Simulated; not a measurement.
# Charge state 0 of As_S-Pd_Ga in Ga2S3 (Cc)

One charge state (0) of a complex in Ga2S3 (Cc), run in a cell of 40 host atoms with 1 S and 1 Ga taken out and 1 As and 1 Pd put in.

Main program and level: unnamed code; plane-wave PAW DFT, LDA; relaxation and single points of a defect supercell.

## Step 1: Starting point

The cell holds 40 atoms: 15 Ga, 1 Pd, 23 S and 1 As. Its edges and angles: a = 9.365 Å, b = 9.454 Å, c = 12.612 Å, α = 47.6°, β = 89.7°, γ = 84.2°. It derives from Ga2S3 (space group Cc). Nearest the centre at fractional (0.606, 0.337, 0.641): Pd16 at 1.08 Å, As36 at 1.12 Å, Ga7 at 2.67 Å, S32 at 2.84 Å, S24 at 2.89 Å, S28 at 2.92 Å, S20 at 3.41 Å, Ga2 at 3.52 Å.

Known beforehand: the electronic dielectric constant, principal values (6.44, 6.55, 6.71), and the static one, principal values (8.73, 9.36, 13.44), computed on the host (DFPT, LDA).

The cell's shortest repeat is 9.4 Å.

## Step 2: Relaxing the atoms, LDA

Each atom starts 0.08 Å or so off its site in a random direction. Forces are taken at the zone centre alone.

File q0.relax/input.yaml:

```yaml
crystal:
  lattice:
    - [-3.55672039, 6.29346998, 5.95333938]
    - [7.37331524, 0.0, 5.91756461]
    - [10.93003563, 6.29346998, -0.03577476]
  atoms:
    - { symbol: Ga, position: [0.32585055, 0.05484746, 0.24248545] }
    - { symbol: Ga, position: [0.32585055, 0.05484746, 0.74248545] }
    - { symbol: Ga, position: [0.82585055, 0.55484746, 0.24248545] }
    - { symbol: Ga, position: [0.82585055, 0.55484746, 0.74248545] }
    - { symbol: Ga, position: [0.00751455, 0.87318346, 0.42414945] }
    - { symbol: Ga, position: [0.00751455, 0.87318346, 0.92414945] }
    - { symbol: Ga, position: [0.50751455, 0.37318346, 0.42414945] }
    - { symbol: Ga, position: [0.50751455, 0.37318346, 0.92414945] }
    - { symbol: Ga, position: [0.00622654, 0.36634124, 0.0899549] }
    - { symbol: Ga, position: [0.00622654, 0.36634124, 0.5899549] }
    - { symbol: Ga, position: [0.50622654, 0.86634124, 0.0899549] }
    - { symbol: Ga, position: [0.50622654, 0.86634124, 0.5899549] }
    - { symbol: Ga, position: [0.1600451, 0.71252269, 0.24377346] }
    - { symbol: Ga, position: [0.1600451, 0.71252269, 0.74377346] }
    - { symbol: Ga, position: [0.6600451, 0.21252269, 0.24377346] }
    - { symbol: Ga, position: [0.6600451, 0.21252269, 0.74377346] }
    - { symbol: S, position: [0.36668564, 0.12744269, 0.0318608] }
    - { symbol: S, position: [0.36668564, 0.12744269, 0.5318608] }
    - { symbol: S, position: [0.86668564, 0.62744269, 0.0318608] }
    - { symbol: S, position: [0.86668564, 0.62744269, 0.5318608] }
    - { symbol: S, position: [0.2181392, 0.77598912, 0.38331436] }
    - { symbol: S, position: [0.2181392, 0.77598912, 0.88331436] }
    - { symbol: S, position: [0.7181392, 0.27598912, 0.38331436] }
    - { symbol: S, position: [0.7181392, 0.27598912, 0.88331436] }
    - { symbol: S, position: [0.04362579, 0.44373242, 0.37583688] }
    - { symbol: S, position: [0.04362579, 0.44373242, 0.87583688] }
    - { symbol: S, position: [0.54362579, 0.94373242, 0.37583688] }
    - { symbol: S, position: [0.54362579, 0.94373242, 0.87583688] }
    - { symbol: S, position: [0.37416312, 0.61319509, 0.20637421] }
    - { symbol: S, position: [0.37416312, 0.61319509, 0.70637421] }
    - { symbol: S, position: [0.87416312, 0.11319509, 0.20637421] }
    - { symbol: S, position: [0.87416312, 0.11319509, 0.70637421] }
    - { symbol: S, position: [0.046614, 0.96963067, 0.03686751] }
    - { symbol: S, position: [0.046614, 0.96963067, 0.53686751] }
    - { symbol: S, position: [0.546614, 0.46963067, 0.03686751] }
    - { symbol: S, position: [0.546614, 0.46963067, 0.53686751] }
    - { symbol: S, position: [0.21313249, 0.30311219, 0.203386] }
    - { symbol: S, position: [0.21313249, 0.30311219, 0.703386] }
    - { symbol: S, position: [0.71313249, 0.80311219, 0.203386] }
    - { symbol: S, position: [0.71313249, 0.80311219, 0.703386] }
  supercell: [1, 1, 1]
  defects:
    - { substitution: { at: 35, symbol: As } }
    - { substitution: { at: 15, symbol: Pd } }
basis:
  ecutwfc: 420
  xc_grid: 2
hamiltonian:
  xc: lda
kpoints:
  mp_grid: { grid: [1, 1, 1] }
scf:
  occupations: { method: fixed }
  max_iter: 60
output:
  forces: true
  charged_corrections:
    epsilon: [[6.45, 0.0, -0.06], [0.0, 6.55, 0.0], [-0.06, 0.0, 6.7]]
    static_epsilon: [[9.5, 0.0, -1.74], [0.0, 9.36, 0.0], [-1.74, 0.0, 12.67]]
    defect_position: [0.605688, 0.336984, 0.640675]
relax:
  f_tol: 0.02
  max_steps: 80
  random_displacement: { amplitude: 0.08, seed: 5219 }
checkpoint:
  write: "../q0.relax.run"
  compress: false
  write_wavefunctions: true
  write_every: 100000
```

The run is started by

```sh
$ dft run input.yaml --threads 4 --pin off --max-ram 6594MiB --backend cpu --events-out ev --progress --plain --runs-dir out
```

Numbers of over 12 decimals in the logs are rounded to 6 here.

Log:

```text
[... repeated set-up lines and file paths are left out, and long positions are rounded to six places ...]
Engine: dft, aarch64-unknown-linux-gnu
Pseudopotentials: kind: paw
Pseudopotential: Ga, paw, valence charge 13, recommended cutoff 420 eV (normal), Ga.paw
Pseudopotential: Pd, paw, valence charge 18, recommended cutoff 420 eV (normal), Pd.paw
Pseudopotential: S, paw, valence charge 6, recommended cutoff 420 eV (normal), S.paw
Pseudopotential: As, paw, valence charge 15, recommended cutoff 420 eV (normal), As.paw
Functional definition: SPW92
  exchange = slater_x
  correlation = pw_c
Crystal: 40 atoms, lattice volume = 817.433 Å³
Basis set: ecut = 420 eV, 15993 PW (Γ), exchange–correlation on 128×128×180 points (8 copies of the dense FFT grid, shifted against one another)
Bands: 223, of which v1, the nominal top of the filled ones, is band 183 counted from 1 (182 counted from 0)
Symmetry: 1 space group operations
k-points: 1
Non-local potential: Ga, projectors of the file, l = 0: 2, l = 1: 2, l = 2: 3, l = 3: 1
Non-local potential: Pd, projectors of the file, l = 0: 2, l = 1: 2, l = 2: 2, l = 3: 1
Non-local potential: S, projectors of the file, l = 0: 2, l = 1: 2, l = 2: 2
Non-local potential: As, projectors of the file, l = 0: 2, l = 1: 2, l = 2: 3, l = 3: 1
PAW form: soft (Blöchl's): semilocal exchange-correlation on the pseudo side does not see the compensation charge
PAW frozen core: Ga, regenerated for the run's functional, and the local potential with it (the file was generated under x = pbe(κ = 0.804, μ = 0.219515), c = pbe(β = 0.066725))
PAW frozen core: Pd, regenerated for the run's functional, and the local potential with it (the file was generated under x = pbe(κ = 0.804, μ = 0.219515), c = pbe(β = 0.066725))
PAW frozen core: S, regenerated for the run's functional, and the local potential with it (the file was generated under x = pbe(κ = 0.804, μ = 0.219515), c = pbe(β = 0.066725))
PAW frozen core: As, regenerated for the run's functional, and the local potential with it (the file was generated under x = pbe(κ = 0.804, μ = 0.219515), c = pbe(β = 0.066725))
PAW one-centre angular grid: Ga, 590 points (default); XC on 64 Gauss nodes
PAW one-centre angular grid: Pd, 590 points (default); XC on 64 Gauss nodes
PAW one-centre angular grid: S, 110 points (default); XC on 64 Gauss nodes
PAW one-centre angular grid: As, 590 points (default); XC on 64 Gauss nodes
Initial density: superposition of atomic densities (neutral atoms: chi_scale 0, normalization atom), corrected by the library's trained network
Initial wavefunctions: pseudopotential atomic-orbital guess
Functional: x = slater, c = lda
SCF iter   1: F=—  HF=-87243.818795 eV  |F-HF|=—  |Δ(HF+E_count)|=         —  Δρ=8.96e-3  dr2=6.19e-1  ethr=1.77e-3  ⟨swp⟩=5.0  Hψ=664  notcnv=0  defer=38
preconditioner: auto → Resta (q_TF=auto, 2.386 Å⁻¹)  ε∞=4.2  [insulator: Δε(μ)=0.398 eV  Ē_g=13.562 eV  n_scr=196 (ndim 8)  ℏωp=24.2 eV  f_vac=0.016  ε∞_Penn≈4.2]
SCF iter   2: F=—  HF=-87243.670098 eV  |F-HF|=—  |Δ(HF+E_count)|=   1.49e-1  Δρ=4.17e-3  dr2=1.22e-1  ethr=1.69e-4  ⟨swp⟩=3.0  Hψ=428  notcnv=0  defer=38
SCF iter   3: F=—  HF=-87243.651734 eV  |F-HF|=—  |Δ(HF+E_count)|=   1.84e-2  Δρ=3.13e-3  dr2=1.28e-1  ethr=3.34e-5  ⟨swp⟩=3.0  Hψ=377  notcnv=0  defer=38
SCF iter   4: F=—  HF=-87243.635648 eV  |F-HF|=—  |Δ(HF+E_count)|=   1.61e-2  Δρ=7.97e-4  dr2=6.03e-3  ethr=3.34e-5  ⟨swp⟩=3.0  Hψ=376  notcnv=0  defer=38
SCF iter   5: F=—  HF=-87243.635574 eV  |F-HF|=—  |Δ(HF+E_count)|=   7.40e-5  Δρ=2.39e-4  dr2=5.65e-4  ethr=1.65e-6  ⟨swp⟩=2.0  Hψ=282  notcnv=0  defer=37
SCF iter   6: F=—  HF=-87243.635560 eV  |F-HF|=—  |Δ(HF+E_count)|=   1.49e-5  Δρ=9.01e-5  dr2=7.75e-5  ethr=1.54e-7  ⟨swp⟩=2.0  Hψ=359  notcnv=0  defer=38
SCF iter   7: F=—  HF=-87243.635562 eV  |F-HF|=—  |Δ(HF+E_count)|=   2.73e-6  Δρ=3.23e-5  dr2=1.13e-5  ethr=2.12e-8  ⟨swp⟩=2.0  Hψ=359  notcnv=0  defer=38
SCF iter   8: F=-87243.635562 eV  HF=-87243.635563 eV  |F-HF|=8.11e-7  |Δ(HF+E_count)|=   7.19e-7  Δρ=1.10e-5  dr2=1.58e-6  ethr=2.73e-9  ⟨swp⟩=4.0  Hψ=599  notcnv=0
SCF 1 converged in 8 iterations: F = -87243.635562 eV  dr2 = 1.58e-6
  greatest PAW one-centre occupation: 1.000 electrons in one spin orbital (limit 2), on the As atom at site 35 (counted from 0), in its partial waves of l = 2
relax step   1: F+E_penalty+E_count = -87243.63556216 eV  Δ(F+E_penalty+E_count) = +0.000e0 eV  max|allowed force component| = 2.854e0 eV/Å  Δτ_max = 0.0000 Å  (8 SCF iters, dr2 threshold 1.00e-5 eV, accepted)
[... the SCF cycles and remarks between the steps are left out from here to the last step ...]
relax step   2: F+E_penalty+E_count = -87245.53698109 eV  Δ(F+E_penalty+E_count) = -1.901e0 eV  max|allowed force component| = 7.370e-1 eV/Å  Δτ_max = 0.1948 Å  (7 SCF iters, dr2 threshold 1.00e-4 eV, accepted)
relax step   3: F+E_penalty+E_count = -87245.87120189 eV  Δ(F+E_penalty+E_count) = -3.342e-1 eV  max|allowed force component| = 3.320e-1 eV/Å  Δτ_max = 0.2000 Å  (7 SCF iters, dr2 threshold 3.39e-5 eV, accepted)
relax step   4: F+E_penalty+E_count = -87246.04769564 eV  Δ(F+E_penalty+E_count) = -1.765e-1 eV  max|allowed force component| = 3.283e-1 eV/Å  Δτ_max = 0.1717 Å  (7 SCF iters, dr2 threshold 7.35e-6 eV, accepted)
relax step   5: F+E_penalty+E_count = -87246.15197703 eV  Δ(F+E_penalty+E_count) = -1.043e-1 eV  max|allowed force component| = 3.142e-1 eV/Å  Δτ_max = 0.1793 Å  (6 SCF iters, dr2 threshold 2.19e-5 eV, accepted)
relax step   6: F+E_penalty+E_count = -87246.26434380 eV  Δ(F+E_penalty+E_count) = -1.124e-1 eV  max|allowed force component| = 2.336e-1 eV/Å  Δτ_max = 0.1974 Å  (6 SCF iters, dr2 threshold 9.04e-5 eV, accepted)
relax step   7: F+E_penalty+E_count = -87246.33939535 eV  Δ(F+E_penalty+E_count) = -7.505e-2 eV  max|allowed force component| = 2.820e-1 eV/Å  Δτ_max = 0.1952 Å  (6 SCF iters, dr2 threshold 3.01e-5 eV, accepted)
relax step   8: F+E_penalty+E_count = -87246.35643877 eV  Δ(F+E_penalty+E_count) = -1.704e-2 eV  max|allowed force component| = 3.406e-1 eV/Å  Δτ_max = 0.2000 Å  (6 SCF iters, dr2 threshold 4.39e-5 eV, accepted)
relax step   9: F+E_penalty+E_count = -87246.40935332 eV  Δ(F+E_penalty+E_count) = -5.291e-2 eV  max|allowed force component| = 7.295e-2 eV/Å  Δτ_max = 0.1021 Å  (5 SCF iters, dr2 threshold 1.00e-4 eV, accepted)
relax step  10: F+E_penalty+E_count = -87246.41459617 eV  Δ(F+E_penalty+E_count) = -5.243e-3 eV  max|allowed force component| = 4.348e-2 eV/Å  Δτ_max = 0.0381 Å  (7 SCF iters, accepted)
SCF iter   1: F=—  HF=-87246.417648 eV  |F-HF|=—  |Δ(HF+E_count)|=         —  Δρ=1.15e-3  dr2=5.16e-3  ethr=1.30e-5  ⟨swp⟩=5.0  Hψ=507  notcnv=0  defer=38
SCF iter   2: F=—  HF=-87246.416460 eV  |F-HF|=—  |Δ(HF+E_count)|=   1.19e-3  Δρ=5.69e-4  dr2=1.26e-3  ethr=1.41e-6  ⟨swp⟩=2.0  Hψ=426  notcnv=0  defer=38
SCF iter   3: F=—  HF=-87246.416279 eV  |F-HF|=—  |Δ(HF+E_count)|=   1.80e-4  Δρ=2.91e-4  dr2=1.07e-3  ethr=3.43e-7  ⟨swp⟩=2.0  Hψ=375  notcnv=0  defer=38
SCF iter   4: F=—  HF=-87246.416138 eV  |F-HF|=—  |Δ(HF+E_count)|=   1.41e-4  Δρ=8.23e-5  dr2=7.12e-5  ethr=2.93e-7  ⟨swp⟩=2.0  Hψ=374  notcnv=0  defer=33
SCF iter   5: F=—  HF=-87246.416887 eV  |F-HF|=—  |Δ(HF+E_count)|=   7.49e-4  Δρ=2.19e-5  dr2=5.35e-6  ethr=1.95e-8  ⟨swp⟩=2.0  Hψ=372  notcnv=0  defer=33
SCF iter   6: F=—  HF=-87246.416887 eV  |F-HF|=—  |Δ(HF+E_count)|=   7.05e-7  Δρ=7.35e-6  dr2=5.33e-7  ethr=1.46e-9  ⟨swp⟩=2.0  Hψ=369  notcnv=0  defer=33
SCF iter   7: F=-87246.416887 eV  HF=-87246.416887 eV  |F-HF|=5.28e-8  |Δ(HF+E_count)|=   3.37e-8  Δρ=2.61e-6  dr2=7.46e-8  ethr=2.73e-11  ⟨swp⟩=4.0  Hψ=772  notcnv=0
SCF 11 converged in 7 iterations: F = -87246.416887 eV  dr2 = 7.46e-8
relax step  11: F+E_penalty+E_count = -87246.41688654 eV  Δ(F+E_penalty+E_count) = -2.290e-3 eV  max|allowed force component| = 1.876e-2 eV/Å  Δτ_max = 0.0417 Å  (7 SCF iters, accepted)
NSCF: frozen V_eff on 1 k-points
the band table was solved once a step of the walk had ended and its energy, with any forces and stress, was formed, with the checks that follow a solve (967 applications of the Hamiltonian). They found nothing against the state; [...]
SCF converged after 7 iterations
Free energy (F): -87246.416887 eV
Harris-Foulkes:  -87246.416887 eV  (|F-HF|=5.28e-8)
Internal energy: -87246.416887 eV  (E = F + TS)
E sigma→0 (E₀):  -87246.416887 eV
Fermi energy:    6.553709 eV
--- Per-component energies (eV) ---
  E_band       = -1841.634609
  E_kinetic    = 4830.307546
  E_local      = -42630.312818  (includes V_loc(G=0)·N_el)
  E_nonlocal   = 6666.633997
  E_hartree    = 19484.197284
  E_xc         = -3489.437485
  E_vxc        = -3184.686229  (∫ρ·V_xc dr)
  E_paw        = -47182.295198  (= ΣΔE_a)
  E_vpaw       = -6491.978563  (= ΣTr[D̂ρ^β])
  E_aug_tail   = -0.001752  (compensation charges beyond the density's cutoff)
  E_ewald      = -24957.715166
  E_core_change = 32.206706  (= ΣΔE_core)
  E_smearing   = -0.000000  (= −TS)
  E_closure    = -0.000000  (closes the sum)
  Σ components = -87246.416887   (vs F -87246.416887, Δ=0.00e0)
--- Forces (eV/Å), atoms counted from 1 ---
  atom   1  Ga     0.00943475    -0.00240929     0.00356080
  atom   2  Ga     0.00626974     0.00807445    -0.00584137
  atom   3  Ga     0.01349568    -0.00541871    -0.00008162
  atom   4  Ga    -0.00125575    -0.01084858     0.00394718
  atom   5  Ga    -0.00665445    -0.01089021    -0.00418950
  atom   6  Ga     0.00291553    -0.01418998    -0.01674172
  atom   7  Ga     0.01080622     0.01682290    -0.00928265
  atom   8  Ga    -0.01714553     0.00043510    -0.00702866
  atom   9  Ga     0.00864567     0.00182700     0.00281586
  atom  10  Ga     0.00553196     0.00312074    -0.01743436
  atom  11  Ga    -0.00059285     0.00133419    -0.00632332
  atom  12  Ga     0.00171040    -0.00182833     0.00268225
  atom  13  Ga     0.00626758    -0.00566833    -0.01207925
  atom  14  Ga     0.00010584     0.00725606    -0.00513789
  atom  15  Ga    -0.00720462    -0.00479375     0.00122924
  atom  16  Pd     0.00806713     0.00759406     0.00541050
  atom  17  S      0.00049876     0.00358199     0.00810048
  atom  18  S     -0.00818693     0.00521665     0.00504757
  atom  19  S     -0.00445738    -0.00130999     0.01569712
  atom  20  S      0.00801434     0.00080032     0.01164458
  atom  21  S      0.00636214     0.00015193    -0.00294981
  atom  22  S     -0.00537620    -0.01094734     0.00900565
  atom  23  S      0.00894913     0.00074143    -0.00453100
  atom  24  S      0.01096438    -0.00182952    -0.00830237
  atom  25  S     -0.00427414    -0.00684242     0.00905002
  atom  26  S     -0.00675319     0.00363045     0.00658681
  atom  27  S     -0.01279143     0.00491329     0.00758784
  atom  28  S      0.00193471    -0.01202123    -0.00890775
  atom  29  S     -0.00017080    -0.00523504     0.01073363
  atom  30  S     -0.00580118    -0.00567563     0.00068460
  atom  31  S     -0.00838504     0.01605753    -0.00438769
  atom  32  S      0.00030319     0.01131162     0.01707020
  atom  33  S     -0.00942524     0.00852325     0.00650692
  atom  34  S      0.00032519     0.00170117    -0.00354289
  atom  35  S      0.00545030     0.00214022    -0.00154071
  atom  36  As    -0.01876593     0.01061547    -0.00389773
  atom  37  S     -0.01187397    -0.01157994    -0.01219353
  atom  38  S      0.01847884    -0.01048820     0.00127931
  atom  39  S     -0.00736909     0.00639922     0.00914247
  atom  40  S      0.00191514    -0.00026206    -0.00339842
  max |Σ_I F_I| component: 3.71e-5 eV/Å
--- Band table (eV) ---
  k-point 0: bands = ["-77.6742", "-43.7523", "-43.5121", "-43.2108", [... 215 left out ...] "11.8052", "11.8847", "11.9644", "12.0020"]
--- Relaxed structure (11 steps of the walk, 11 accepted, 0 SCFs on fresh bases) ---
  F+E_penalty+E_count = -87246.41688654 eV   max|allowed force component| = 1.876e-2 eV/Å
  atoms:
    - { symbol: Ga, position: [0.336247, 0.048643, 0.238299] }
    - { symbol: Ga, position: [0.337821, 0.023789, 0.744257] }
    - { symbol: Ga, position: [0.823101, 0.553263, 0.246576] }
    - { symbol: Ga, position: [0.821477, 0.570776, 0.739064] }
    - { symbol: Ga, position: [0.013507, 0.870723, 0.423341] }
    - { symbol: Ga, position: [0.003064, 0.883478, 0.921571] }
    - { symbol: Ga, position: [0.493325, 0.372900, 0.430896] }
    - { symbol: Ga, position: [0.515473, 0.371228, 0.930812] }
    - { symbol: Ga, position: [0.008876, 0.363996, 0.093524] }
    - { symbol: Ga, position: [0.023095, 0.367140, 0.588738] }
    - { symbol: Ga, position: [0.509931, 0.870349, 0.071079] }
    - { symbol: Ga, position: [0.502529, 0.866843, 0.588117] }
    - { symbol: Ga, position: [0.163146, 0.722179, 0.230332] }
    - { symbol: Ga, position: [0.150123, 0.720328, 0.745892] }
    - { symbol: Ga, position: [0.663689, 0.202236, 0.257843] }
    - { symbol: Pd, position: [0.656104, 0.195745, 0.747540] }
    - { symbol: S, position: [0.374996, 0.126998, 0.026426] }
    - { symbol: S, position: [0.355256, 0.125760, 0.521794] }
    - { symbol: S, position: [0.872348, 0.623813, 0.038611] }
    - { symbol: S, position: [0.880972, 0.620316, 0.537111] }
    - { symbol: S, position: [0.222607, 0.774436, 0.376810] }
    - { symbol: S, position: [0.211776, 0.771695, 0.890116] }
    - { symbol: S, position: [0.711355, 0.278612, 0.392013] }
    - { symbol: S, position: [0.707369, 0.311538, 0.851973] }
    - { symbol: S, position: [0.046221, 0.452830, 0.370764] }
    - { symbol: S, position: [0.036812, 0.453089, 0.874637] }
    - { symbol: S, position: [0.548613, 0.929385, 0.381599] }
    - { symbol: S, position: [0.553272, 0.918085, 0.869066] }
    - { symbol: S, position: [0.374776, 0.616113, 0.199517] }
    - { symbol: S, position: [0.368566, 0.616144, 0.722741] }
    - { symbol: S, position: [0.874832, 0.112423, 0.210042] }
    - { symbol: S, position: [0.888974, 0.124479, 0.701463] }
    - { symbol: S, position: [0.041880, 0.983480, 0.032328] }
    - { symbol: S, position: [0.050442, 0.974416, 0.530486] }
    - { symbol: S, position: [0.551624, 0.458443, 0.050516] }
    - { symbol: As, position: [0.468162, 0.443880, 0.587654] }
    - { symbol: S, position: [0.222907, 0.297765, 0.197983] }
    - { symbol: S, position: [0.252402, 0.295057, 0.696497] }
    - { symbol: S, position: [0.702985, 0.797722, 0.207500] }
    - { symbol: S, position: [0.710927, 0.827424, 0.689388] }
```

It took 33 s on 4 threads of Arm Neoverse V2, shared host; peak memory 0.95 GiB; 2 min of CPU time.

The steps of the relaxation:

| step | energy less that of the first step (eV) | largest force component (eV/Å) |
| --- | --- | --- |
| 1 | 0.0000 | 2.8535 |
| 2 | -1.9014 | 0.7370 |
| 3 | -2.2356 | 0.3320 |
| 4 | -2.4121 | 0.3283 |
| 5 | -2.5164 | 0.3142 |
| 6 | -2.6288 | 0.2336 |
| 7 | -2.7038 | 0.2820 |
| 8 | -2.7209 | 0.3406 |
| 9 | -2.7738 | 0.0729 |
| 10 | -2.7790 | 0.0435 |
| 11 | -2.7813 | 0.0188 |

The atoms that moved most (Å, from the sites as typed, ahead of the random displacement, the mean shift of all atoms taken out):

| atom | dx | dy | dz | length |
| --- | --- | --- | --- | --- |
| As36 | 0.648 | -0.175 | -0.618 | 0.913 |
| S38 | -0.271 | 0.203 | 0.189 | 0.388 |
| S28 | -0.294 | 0.017 | -0.091 | 0.308 |
| S24 | -0.038 | -0.266 | 0.150 | 0.308 |
| Ga2 | -0.249 | 0.085 | -0.110 | 0.285 |
| S30 | 0.224 | 0.067 | -0.014 | 0.234 |
| Ga11 | -0.186 | -0.097 | 0.049 | 0.215 |
| S18 | -0.078 | -0.136 | -0.075 | 0.174 |

Final coordinates:

```xyz
40
Lattice="-3.5567 6.2935 5.9533 7.3733 0.0000 5.9176 10.9300 6.2935 -0.0358" Properties=species:S:1:pos:R:3 pbc="T T T"
Ga    1.7673    3.6159    2.2811
Ga    7.1086    6.8100    2.1253
Ga    3.8469    6.7320    8.1654
Ga    9.3647    9.8212    8.2417
Ga   10.9992    2.7493    5.2178
Ga   16.5761    5.8192    5.2133
Ga    5.7046    5.8166    5.1282
Ga   11.0776    9.1021    5.2323
Ga    3.6745    0.6445    2.2035
Ga    9.0598    3.8506    2.2890
Ga    5.3806    3.6566    8.1836
Ga   11.0323    6.8640    8.1003
Ga    7.2621    2.4763    5.2366
Ga   12.9299    5.6390    5.1296
Ga    1.9488    5.7996    5.1387
Pd    7.2803    8.8338    5.0376
S    -0.1085    2.5263    2.9831
S     5.3669    5.5197    2.8405
S     1.9189    5.7331    8.8835
S     7.3111    8.9247    8.8963
S     9.0370    3.7724    5.8946
S    14.6657    6.9347    5.7955
S     3.8089    6.9440    5.8696
S     9.0933    9.8137    6.0243
S     7.2269    2.6243    2.9416
S    12.7697    5.7362    2.8691
S     9.0723    5.8543    8.7521
S    14.3004    8.9514    8.6956
S     5.3906    3.6143    5.8699
S    11.1317    6.8681    5.8144
S     0.0132    6.8276    5.8659
S     5.4230   10.0094    6.0039
S     7.4559    0.4670    6.0680
S    12.8035    3.6560    6.0475
S     1.9704    3.7896    5.9951
As    8.0308    6.6448    5.3928
S     3.5667    2.6489    3.0820
S     8.8906    5.9719    3.2237
S     5.6495    5.7301    8.8983
S    11.1073    8.8128    9.1041
```

The largest force component ends at 0.0188 eV/Å, within the tolerance of 0.02 eV/Å. The energy fell by 2.78 eV, counted from the randomly displaced start.

The atoms nearest to the centre after the run:

| atom | distance (Å) |
| --- | --- |
| Pd16 | 1.129 |
| As36 | 1.400 |
| Ga7 | 2.639 |
| S24 | 2.679 |
| S32 | 2.919 |
| S28 | 3.037 |
| S38 | 3.387 |
| S20 | 3.491 |

Among the atoms that came to bonding distance: S38–As36 2.43 Å (from 3.62).

[end of part 1 of 3]

[Logs are printed without paths, hosts, clocks, repeated set-up lines and the standing remarks that a program may print on its own settings, such as how far it seeks lower states.]

[Hosts, paths, dates, database ids (printed as entryN), source tags and the programs' standing remarks are cut or masked in the printed files.]

[A defect's name tells the site on which it was built; relaxed atoms can leave that site.]

[For some hosts the program warned that the k-mesh of the response run may be too coarse for force constants and the static dielectric constant; such warnings are not shown here.]
